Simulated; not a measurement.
# MgB2C2 (Pnnm): H_i (7-fold void), q = −1

Wanted: the geometry of H_i (7-fold void) at charge −1 in MgB2C2 (Pnnm), and the states that it brings. We take a cell of 60 host atoms with 1 H put in.

Program: an electronic-structure code. Level of theory: plane-wave PAW DFT, PBEsol; relaxation and single points of a defect supercell at fixed charge in a uniform background. Results are calculated unless marked as measured.

**1. Starting point**

The cell holds 61 atoms: 12 Mg, 24 B, 24 C and 1 H. Cell: a = 8.528 Å, b = 8.528 Å, c = 8.298 Å, α = 90.0°, β = 90.0°, γ = 65.6°. It derives from MgB2C2 (space group Pnnm). Nearest the centre at fractional (0.770, 0.185, 0.168): H61 at 0.00 Å, C15 at 2.12 Å, B32 at 2.12 Å, C13 at 2.12 Å, B6 at 2.12 Å, B12 at 2.13 Å, C38 at 2.25 Å, C18 at 2.26 Å. The cell carries charge −1.

Coordinates:

```xyz
61
Lattice="4.6171 7.1705 0.0000 -4.6171 7.1705 0.0000 0.0000 0.0000 8.2978" Properties=species:S:1:pos:R:3 pbc="T T T"
Mg   -2.3086    3.5853    1.3830
Mg    2.3086    3.5853    1.3830
Mg    0.0000    0.0000    0.0000
Mg    0.0000    7.1705    0.0000
B    -0.5350    5.2316    1.3830
B    -0.5350   12.4022    1.3830
B     0.5350    1.9389    1.3830
B     0.5350    9.1095    1.3830
B    -1.7736    8.8169    0.0000
B     2.8435    8.8169    0.0000
B    -2.8435    5.5242    0.0000
B     1.7736    5.5242    0.0000
C    -0.9958    1.5834    1.3830
C    -0.9958    8.7539    1.3830
C     0.9958    5.5872    1.3830
C     0.9958   12.7577    1.3830
C    -1.3127    5.1686    0.0000
C     3.3044    5.1686    0.0000
C    -3.3044    9.1724    0.0000
C     1.3127    9.1724    0.0000
Mg   -2.3086    3.5853    4.1489
Mg    2.3086    3.5853    4.1489
Mg    0.0000    0.0000    2.7659
Mg    0.0000    7.1705    2.7659
B    -0.5350    5.2316    4.1489
B    -0.5350   12.4022    4.1489
B     0.5350    1.9389    4.1489
B     0.5350    9.1095    4.1489
B    -1.7736    8.8169    2.7659
B     2.8435    8.8169    2.7659
B    -2.8435    5.5242    2.7659
B     1.7736    5.5242    2.7659
C    -0.9958    1.5834    4.1489
C    -0.9958    8.7539    4.1489
C     0.9958    5.5872    4.1489
C     0.9958   12.7577    4.1489
C    -1.3127    5.1686    2.7659
C     3.3044    5.1686    2.7659
C    -3.3044    9.1724    2.7659
C     1.3127    9.1724    2.7659
Mg   -2.3086    3.5853    6.9148
Mg    2.3086    3.5853    6.9148
Mg    0.0000    0.0000    5.5318
Mg    0.0000    7.1705    5.5318
B    -0.5350    5.2316    6.9148
B    -0.5350   12.4022    6.9148
B     0.5350    1.9389    6.9148
B     0.5350    9.1095    6.9148
B    -1.7736    8.8169    5.5318
B     2.8435    8.8169    5.5318
B    -2.8435    5.5242    5.5318
B     1.7736    5.5242    5.5318
C    -0.9958    1.5834    6.9148
C    -0.9958    8.7539    6.9148
C     0.9958    5.5872    6.9148
C     0.9958   12.7577    6.9148
C    -1.3127    5.1686    5.5318
C     3.3044    5.1686    5.5318
C    -3.3044    9.1724    5.5318
C     1.3127    9.1724    5.5318
H     2.7017    6.8437    1.3918
```

The host's dielectric constants go in as inputs: (10.49, 6.47, 9.36) for the electrons alone, (15.97, 10.30, 13.23) with the ions, from a response run on this crystal (DFPT, PBEsol) at that run's own cell.

The cell's shortest repeat is 8.3 Å.

**2. Relaxing the atoms, PBEsol**

Each atom starts 0.05 Å or so off its site in a random direction: a symmetric start keeps its symmetry, and would miss off-centre moves and Jahn–Teller distortions. Forces are taken at the zone centre alone. The cell holds 1 electron more than the neutral one, with a uniform background that keeps it neutral on the whole.

Contents of qm1.relax_smeared/input.yaml:

```yaml
crystal:
  lattice:
    - [4.61713647, 7.17054466, 0.0]
    - [-4.61713647, 7.17054466, 0.0]
    - [0.0, 0.0, 2.76592291]
  atoms:
    - { symbol: Mg, position: [0.0, 0.5, 0.5] }
    - { symbol: Mg, position: [0.5, 0.0, 0.5] }
    - { symbol: Mg, position: [0.0, 0.0, 0.0] }
    - { symbol: Mg, position: [0.5, 0.5, 0.0] }
    - { symbol: B, position: [0.30686821, 0.42273103, 0.5] }
    - { symbol: B, position: [0.80686821, 0.92273103, 0.5] }
    - { symbol: B, position: [0.19313179, 0.07726897, 0.5] }
    - { symbol: B, position: [0.69313179, 0.57726897, 0.5] }
    - { symbol: B, position: [0.42273103, 0.80686821, 0.0] }
    - { symbol: B, position: [0.92273103, 0.30686821, 0.0] }
    - { symbol: B, position: [0.07726897, 0.69313179, 0.0] }
    - { symbol: B, position: [0.57726897, 0.19313179, 0.0] }
    - { symbol: C, position: [0.002565, 0.21825059, 0.5] }
    - { symbol: C, position: [0.502565, 0.71825059, 0.5] }
    - { symbol: C, position: [0.497435, 0.28174941, 0.5] }
    - { symbol: C, position: [0.997435, 0.78174941, 0.5] }
    - { symbol: C, position: [0.21825059, 0.502565, 0.0] }
    - { symbol: C, position: [0.71825059, 0.002565, 0.0] }
    - { symbol: C, position: [0.28174941, 0.997435, 0.0] }
    - { symbol: C, position: [0.78174941, 0.497435, 0.0] }
  supercell: [1, 1, 3]
  defects:
    - { interstitial: { symbol: H, position: [0.769781, 0.184633, 0.167734] } }
total_charge: -1
basis:
  ecutwfc: 420
  xc_grid: 2
hamiltonian:
  xc: pbesol
  pseudopotentials: { kind: paw, paw: { folder: soft_1 }, xc_functional: pbe }
kpoints:
  mp_grid: { grid: [1, 1, 1] }
scf:
  occupations: { method: fermi_dirac, width: 0.01 }
  max_iter: 100
output:
  forces: true
  charged_corrections:
    epsilon: [10.49, 6.47, 9.36]
    static_epsilon: [15.97, 10.3, 13.23]
relax:
  f_tol: 0.01
  max_steps: 80
  random_displacement: { amplitude: 0.05, seed: 836 }
checkpoint:
  write: "../qm1.relax_smeared.run"
  compress: false
  write_wavefunctions: true
  write_every: 100000
```

Started as:

```console
$ dft run input.yaml --threads 4 --pin off --max-ram 7536MiB --backend cpu --events-out ev --progress --plain --runs-dir out
```

Numbers of over 12 decimals in the logs are rounded to 6 here.

What it wrote:

```text
[... repeated set-up lines and file paths are left out, and long positions are rounded to six places ...]
Engine: dft, aarch64-unknown-linux-gnu
Pseudopotentials: kind: paw
Pseudopotential: Mg, paw, valence charge 10, recommended cutoff 420 eV (normal), soft_1/Mg.paw
Pseudopotential: B, paw, valence charge 3, recommended cutoff 420 eV (normal), soft_1/B.paw
Pseudopotential: C, paw, valence charge 4, recommended cutoff 420 eV (normal), soft_1/C.paw
Pseudopotential: H, paw, valence charge 1, recommended cutoff 420 eV (normal), soft_1/H.paw
Functional definition: PBEsol
  exchange = pbesol_x
  correlation = pbesol_c
Crystal: 61 atoms, lattice volume = 549.435 Å³
Basis set: ecut = 420 eV, 10723 PW (Γ), exchange–correlation on 120×120×120 points (8 copies of the dense FFT grid, shifted against one another)
Bands: 206, of which v1, the nominal top of the filled ones, is band 145 counted from 1 (144 counted from 0)
Symmetry: 1 space group operations
k-points: 1
Non-local potential: Mg, projectors of the file, l = 0: 3, l = 1: 2, l = 2: 1
Non-local potential: B, projectors of the file, l = 0: 2, l = 1: 2, l = 2: 1
Non-local potential: C, projectors of the file, l = 0: 2, l = 1: 2, l = 2: 1
Non-local potential: H, projectors of the file, l = 0: 2, l = 1: 1
PAW form: soft (Blöchl's): semilocal exchange-correlation on the pseudo side does not see the compensation charge
PAW frozen core: Mg, regenerated for the run's functional, and the local potential with it (the file was generated under x = pbe(κ = 0.804, μ = 0.219515), c = pbe(β = 0.066725))
PAW frozen core: B, regenerated for the run's functional, and the local potential with it (the file was generated under x = pbe(κ = 0.804, μ = 0.219515), c = pbe(β = 0.066725))
PAW frozen core: C, regenerated for the run's functional, and the local potential with it (the file was generated under x = pbe(κ = 0.804, μ = 0.219515), c = pbe(β = 0.066725))
PAW one-centre angular grid: Mg, 110 points (default); XC on 64 Gauss nodes
PAW one-centre angular grid: B, 110 points (default); XC on 64 Gauss nodes
PAW one-centre angular grid: C, 110 points (default); XC on 64 Gauss nodes
PAW one-centre angular grid: H, 110 points (default); XC on 64 Gauss nodes
Initial density: superposition of atomic densities (chi_scale 0.1, normalization cell, long waves kept (reshape's long-wave potential 0.03 eV rms))
Initial wavefunctions: pseudopotential atomic-orbital guess
Functional: x = pbesol(κ = 0.804, μ = 0.123457), c = pbesol(β = 0.046)
SCF iter   1: F=—  HF=-32566.833720 eV  |F-HF|=—  |Δ(HF+E_count)|=         —  Δρ=1.06e-1  dr2=7.76e1  ethr=3.10e-3  ⟨swp⟩=7.0  Hψ=950  notcnv=0  defer=3
preconditioner: auto → Resta (q_TF=auto, 2.453 Å⁻¹)  ε∞=3.9  [insulator: Δε(μ)=0.189 eV  Ē_g=13.046 eV  σ=0.010 eV  W_gap=1.00  n_scr=148 (ndim 8)  ℏωp=22.1 eV  f_vac=0.000  D(μ)=0.03/eV (n_scr^D=0)  ε∞_Penn≈3.9]
SCF iter   2: F=—  HF=-32547.377224 eV  |F-HF|=—  |Δ(HF+E_count)|=    1.95e1  Δρ=5.30e-2  dr2=2.03e1  ethr=3.10e-3  ⟨swp⟩=3.0  Hψ=346  notcnv=0  defer=52
SCF iter   3: F=—  HF=-32540.262077 eV  |F-HF|=—  |Δ(HF+E_count)|=    7.12e0  Δρ=1.01e-2  dr2=1.04e0  ethr=3.10e-3  ⟨swp⟩=3.0  Hψ=264  notcnv=0  defer=52
SCF iter   4: F=—  HF=-32540.183336 eV  |F-HF|=—  |Δ(HF+E_count)|=   7.87e-2  Δρ=3.42e-3  dr2=9.40e-2  ethr=3.60e-4  ⟨swp⟩=2.0  Hψ=245  notcnv=0  defer=52
SCF iter   5: F=—  HF=-32540.175077 eV  |F-HF|=—  |Δ(HF+E_count)|=   8.26e-3  Δρ=1.19e-3  dr2=9.57e-3  ethr=3.24e-5  ⟨swp⟩=2.0  Hψ=234  notcnv=0  defer=52
SCF iter   6: F=—  HF=-32540.175856 eV  |F-HF|=—  |Δ(HF+E_count)|=   7.79e-4  Δρ=3.22e-4  dr2=7.19e-4  ethr=3.30e-6  ⟨swp⟩=2.0  Hψ=217  notcnv=0  defer=52
SCF iter   7: F=—  HF=-32540.176086 eV  |F-HF|=—  |Δ(HF+E_count)|=   2.30e-4  Δρ=1.28e-4  dr2=1.54e-4  ethr=2.48e-7  ⟨swp⟩=2.0  Hψ=281  notcnv=0  defer=52
SCF iter   8: F=—  HF=-32540.176082 eV  |F-HF|=—  |Δ(HF+E_count)|=   4.39e-6  Δρ=5.57e-5  dr2=3.25e-5  ethr=5.30e-8  ⟨swp⟩=2.0  Hψ=208  notcnv=0  defer=52
SCF iter   9: F=—  HF=-32540.176079 eV  |F-HF|=—  |Δ(HF+E_count)|=   2.24e-6  Δρ=1.85e-5  dr2=3.72e-6  ethr=1.12e-8  ⟨swp⟩=2.0  Hψ=155  notcnv=0  defer=52
SCF iter  10: F=-32540.176079 eV  HF=-32540.176079 eV  |F-HF|=1.10e-7  |Δ(HF+E_count)|=   5.14e-7  Δρ=4.32e-6  dr2=1.60e-7  ethr=8.62e-10  ⟨swp⟩=4.0  Hψ=553  notcnv=0
SCF 1 converged in 10 iterations: F = -32540.176079 eV  dr2 = 1.60e-7
  greatest PAW one-centre occupation: 1.000 electrons in one spin orbital (limit 2), on the Mg atom at site 2 (counted from 0), in its partial waves of l = 0
relax step   1: F+E_penalty+E_count = -32540.17607886 eV  Δ(F+E_penalty+E_count) = +0.000e0 eV  max|allowed force component| = 2.865e0 eV/Å  Δτ_max = 0.0000 Å  (10 SCF iters, dr2 threshold 2.50e-6 eV, accepted)
[... the SCF cycles and remarks between the steps are left out from here to the last step ...]
relax step   2: F+E_penalty+E_count = -32542.08616046 eV  Δ(F+E_penalty+E_count) = -1.910e0 eV  max|allowed force component| = 1.446e0 eV/Å  Δτ_max = 0.1949 Å  (6 SCF iters, dr2 threshold 1.00e-4 eV, accepted)
relax step   3: F+E_penalty+E_count = -32542.78879426 eV  Δ(F+E_penalty+E_count) = -7.026e-1 eV  max|allowed force component| = 3.876e-1 eV/Å  Δτ_max = 0.1948 Å  (5 SCF iters, dr2 threshold 1.00e-4 eV, accepted)
relax step   4: F+E_penalty+E_count = -32542.94215492 eV  Δ(F+E_penalty+E_count) = -1.534e-1 eV  max|allowed force component| = 6.209e-1 eV/Å  Δτ_max = 0.1742 Å  (5 SCF iters, dr2 threshold 1.08e-5 eV, accepted)
relax step   5: F+E_penalty+E_count = -32543.20067503 eV  Δ(F+E_penalty+E_count) = -2.585e-1 eV  max|allowed force component| = 1.191e0 eV/Å  Δτ_max = 0.1956 Å  (5 SCF iters, dr2 threshold 2.77e-5 eV, accepted)
relax step   6: F+E_penalty+E_count = -32543.55499732 eV  Δ(F+E_penalty+E_count) = -3.543e-1 eV  max|allowed force component| = 1.402e0 eV/Å  Δτ_max = 0.1950 Å  (5 SCF iters, dr2 threshold 1.00e-4 eV, accepted)
relax step   7: F+E_penalty+E_count = -32543.91425560 eV  Δ(F+E_penalty+E_count) = -3.593e-1 eV  max|allowed force component| = 1.276e0 eV/Å  Δτ_max = 0.1950 Å  (5 SCF iters, dr2 threshold 1.00e-4 eV, accepted)
relax step   8: F+E_penalty+E_count = -32544.27266118 eV  Δ(F+E_penalty+E_count) = -3.584e-1 eV  max|allowed force component| = 9.852e-1 eV/Å  Δτ_max = 0.1923 Å  (5 SCF iters, dr2 threshold 1.00e-4 eV, accepted)
relax step   9: F+E_penalty+E_count = -32544.50015996 eV  Δ(F+E_penalty+E_count) = -2.275e-1 eV  max|allowed force component| = 7.948e-1 eV/Å  Δτ_max = 0.2000 Å  (5 SCF iters, dr2 threshold 1.00e-4 eV, accepted)
relax step  10: F+E_penalty+E_count = -32544.61416206 eV  Δ(F+E_penalty+E_count) = -1.140e-1 eV  max|allowed force component| = 9.158e-1 eV/Å  Δτ_max = 0.1946 Å  (5 SCF iters, dr2 threshold 1.00e-4 eV, accepted)
relax step  11: F+E_penalty+E_count = -32544.63864233 eV  Δ(F+E_penalty+E_count) = -2.448e-2 eV  max|allowed force component| = 4.925e-1 eV/Å  Δτ_max = 0.1386 Å  (5 SCF iters, dr2 threshold 1.00e-4 eV, accepted)
relax step  12: F+E_penalty+E_count = -32544.66192410 eV  Δ(F+E_penalty+E_count) = -2.328e-2 eV  max|allowed force component| = 1.906e-1 eV/Å  Δτ_max = 0.0653 Å  (4 SCF iters, dr2 threshold 7.02e-5 eV, accepted)
relax step  13: F+E_penalty+E_count = -32544.66615460 eV  Δ(F+E_penalty+E_count) = -4.230e-3 eV  max|allowed force component| = 4.854e-2 eV/Å  Δτ_max = 0.0197 Å  (4 SCF iters, dr2 threshold 5.44e-6 eV, accepted)
relax step  14: F+E_penalty+E_count = -32544.66724737 eV  Δ(F+E_penalty+E_count) = -1.093e-3 eV  max|allowed force component| = 2.765e-2 eV/Å  Δτ_max = 0.0080 Å  (5 SCF iters, dr2 threshold 1.53e-7 eV, accepted)
relax step  15: F+E_penalty+E_count = -32544.66785889 eV  Δ(F+E_penalty+E_count) = -6.115e-4 eV  max|allowed force component| = 2.967e-2 eV/Å  Δτ_max = 0.0112 Å  (5 SCF iters, accepted)
relax step  16: F+E_penalty+E_count = -32544.66823435 eV  Δ(F+E_penalty+E_count) = -3.755e-4 eV  max|allowed force component| = 3.519e-2 eV/Å  Δτ_max = 0.0224 Å  (5 SCF iters, dr2 threshold 2.85e-7 eV, accepted)
relax step  17: F+E_penalty+E_count = -32544.66834322 eV  Δ(F+E_penalty+E_count) = -1.089e-4 eV  max|allowed force component| = 3.914e-3 eV/Å  Δτ_max = 0.0038 Å  (4 SCF iters, dr2 threshold 1.24e-6 eV, accepted)
iter 1 solved again at ethr=6.35e-11 eV; its pass at ethr=3.10e-3 eV (dr2=1.84e-7 eV) is discarded
SCF iter   1: F=—  HF=-32544.668451 eV  |F-HF|=—  |Δ(HF+E_count)|=         —  Δρ=6.64e-6  dr2=1.84e-7  ethr=6.35e-11  ⟨swp⟩=1.0  Hψ=572  notcnv=0  defer=52
SCF iter   2: F=—  HF=-32544.668343 eV  |F-HF|=—  |Δ(HF+E_count)|=   1.08e-4  Δρ=3.89e-6  dr2=6.56e-8  ethr=3.45e-11  ⟨swp⟩=2.0  Hψ=636  notcnv=0
SCF iter   3: F=-32544.668343 eV  HF=-32544.668343 eV  |F-HF|=5.71e-10  |Δ(HF+E_count)|=   1.60e-8  Δρ=8.05e-7  dr2=4.10e-9  ethr=2.26e-11  ⟨swp⟩=3.0  Hψ=580  notcnv=0
SCF 18 converged in 3 iterations: F = -32544.668343 eV  dr2 = 4.10e-9
relax step  18: F+E_penalty+E_count = -32544.66834324 eV  Δ(F+E_penalty+E_count) = -2.300e-8 eV  max|allowed force component| = 3.942e-3 eV/Å  Δτ_max = 0.0000 Å  (3 SCF iters, accepted)
NSCF: frozen V_eff on 1 k-points
the band table was solved once a step of the walk had ended and its energy, with any forces and stress, was formed, with the checks that follow a solve (899 applications of the Hamiltonian). They found nothing against the state; [...]
SCF converged after 3 iterations
Free energy (F): -32544.668343 eV
Harris-Foulkes:  -32544.668343 eV  (|F-HF|=5.71e-10)
Internal energy: -32544.668343 eV  (E = F + TS)
E sigma→0 (E₀):  -32544.668343 eV
Fermi energy:    8.864022 eV
--- Per-component energies (eV) ---
  E_band       = -3638.597868
  E_kinetic    = 4189.612543
  E_local      = -23417.543880  (includes V_loc(G=0)·N_el)
  E_nonlocal   = 3096.917803
  E_hartree    = 8001.198022
  E_xc         = -2257.123417
  E_vxc        = -2770.081613  (∫ρ·V_xc dr)
  E_paw        = -7576.493808  (= ΣΔE_a)
  E_vpaw       = -739.897167  (= ΣTr[D̂ρ^β])
  E_aug_tail   = -0.001933  (compensation charges beyond the density's cutoff)
  E_ewald      = -14582.799495
  E_core_change = 1.565821  (= ΣΔE_core)
  E_smearing   = -0.000000  (= −TS)
  E_closure    = 0.000000  (closes the sum)
  E_deformation_potential = -16.638255  (in the stress; not in F)
  Σ components = -32544.668343   (vs F -32544.668343, Δ=0.00e0)
--- Forces (eV/Å), atoms counted from 1 ---
  atom   1  Mg    -0.00076528     0.00259801    -0.00063544
  atom   2  Mg     0.00018538     0.00162689     0.00023806
  atom   3  Mg    -0.00022559    -0.00250671     0.00116378
  [... 2 atoms left out ...]
  atom   6  B      0.00034788    -0.00111364    -0.00005932
  [... 5 atoms left out ...]
  atom  12  B      0.00230114    -0.00024190    -0.00031751
  atom  13  C     -0.00109609     0.00064074     0.00031903
  [... 1 atom left out ...]
  atom  15  C     -0.00099239    -0.00041716     0.00053431
  [... 2 atoms left out ...]
  atom  18  C     -0.00104263     0.00077171    -0.00011940
  [... 4 atoms left out ...]
  atom  23  Mg     0.00039164    -0.00383016    -0.00018297
  [... 8 atoms left out ...]
  atom  32  B      0.00222144     0.00122317     0.00024165
  [... 5 atoms left out ...]
  atom  38  C     -0.00014005     0.00218872     0.00004527
  [... 22 atoms left out ...]
  atom  61  H      0.00107010    -0.00105362    -0.00051453
  max |Σ_I F_I| component: 1.38e-5 eV/Å
--- Charged-cell corrections in eV (Makov–Payne, q = -1.000 e, ε = [15.970, 10.300, 13.230]) ---
  F (periodic)     = -32544.668343  (uncorrected; the corrections below are reported, never added to it)
  E_corr1          = +0.193788  (monopole, q²α_M/2ε̄L, of the cell on which ε is isotropic)
  F Makov-Payne    = -32544.474555  (F + E_corr1; no measured alignment; for a localised charge, not one spread in a band: unchecked)
  no potential alignment in this run, which stands beside a crystal: run the host's input off dft write-host-input, and read the two finished runs by dft place-levels (neither reads a slab, a wire or a sheet, whose cell leaves a vacuum)
--- Band table (eV) ---
  k-point 0: bands = ["-66.7995", "-66.7950", "-66.7895", "-66.7838", [... 198 left out ...] "16.9394", "16.9703", "17.0299", "17.1871"]
--- Relaxed structure (18 steps of the walk, 18 accepted, 0 SCFs on fresh bases) ---
  F+E_penalty+E_count = -32544.66834324 eV   max|allowed force component| = 3.942e-3 eV/Å
  atoms:
    - { symbol: Mg, position: [0.002389, 0.491978, 0.167150] }
    - { symbol: Mg, position: [0.499836, 0.000598, 0.165747] }
    - { symbol: Mg, position: [0.001917, -0.002445, -0.003203] }
    [... 2 atoms left out ...]
    - { symbol: B, position: [0.808315, 0.917942, 0.164165] }
    [... 5 atoms left out ...]
    - { symbol: B, position: [0.578236, 0.191212, -0.003156] }
    - { symbol: C, position: [-0.000918, 0.217152, 0.162346] }
    [... 1 atom left out ...]
    - { symbol: C, position: [0.502356, 0.279899, 0.163217] }
    [... 2 atoms left out ...]
    - { symbol: C, position: [0.720198, -0.001559, -0.003137] }
    [... 4 atoms left out ...]
    - { symbol: Mg, position: [-0.000612, -0.001708, 0.330451] }
    [... 8 atoms left out ...]
    - { symbol: B, position: [0.591625, 0.194204, 0.330448] }
    [... 5 atoms left out ...]
    - { symbol: C, position: [0.718305, -0.009746, 0.330449] }
    [... 22 atoms left out ...]
    - { symbol: H, position: [0.762440, 0.250767, 0.330474] }
```

Elapsed: 45 s, on 4 threads of Arm Neoverse V1, shared host; peak memory 0.65 GiB; 2.5 min of CPU time.

Relaxation path:

```
step  energy less that of the first step (eV)  largest force component (eV/Å)
   1                                   0.0000                          2.8651
   2                                  -1.9101                          1.4458
   3                                  -2.6127                          0.3876
   4                                  -2.7661                          0.6209
   5                                  -3.0246                          1.1909
   6                                  -3.3789                          1.4021
   7                                  -3.7382                          1.2758
   8                                  -4.0966                          0.9852
   9                                  -4.3241                          0.7948
  10                                  -4.4381                          0.9158
  11                                  -4.4626                          0.4925
  12                                  -4.4858                          0.1906
  13                                  -4.4901                          0.0485
  14                                  -4.4912                          0.0276
  15                                  -4.4918                          0.0297
  16                                  -4.4922                          0.0352
  17                                  -4.4923                          0.0039
  18                                  -4.4923                          0.0039
```

The atoms that moved most (Å, from the sites as typed, ahead of the random displacement, the mean shift of all atoms taken out):

```
atom      dx      dy      dz  length
 H61  -0.342   0.419   1.352   1.456
 B30  -0.079  -0.243  -0.022   0.257
 B32   0.059   0.108  -0.023   0.125
 C40  -0.061   0.100  -0.023   0.119
 C38   0.055  -0.090  -0.023   0.108
Mg21   0.046  -0.043  -0.050   0.080
 Mg1   0.046  -0.043   0.005   0.063
 C13  -0.013  -0.035  -0.034   0.051
```

The largest force component ends at 0.0039 eV/Å, within the tolerance of 0.01 eV/Å. The energy fell by 4.49 eV, counted from the randomly displaced start.

Neighbours of H61 at the end:

```
atom  distance (Å)
 B30         1.372
 B32         1.714
Mg23         2.262
 C40         2.295
Mg24         2.331
 C33         2.371
 C13         2.371
 C38         2.402
```

[end of part 1 of 3]

[Logs are printed without paths, hosts, clocks, repeated set-up lines and the standing remarks that a program may print on its own settings, such as how far it seeks lower states.]

[Hosts, paths, dates, database ids (printed as entryN), source tags and the programs' standing remarks are cut or masked in the printed files.]

[A defect's name tells the site on which it was built; relaxed atoms can leave that site.]

[For some hosts the program warned that the k-mesh of the response run may be too coarse for force constants and the static dielectric constant; such warnings are not shown here.]
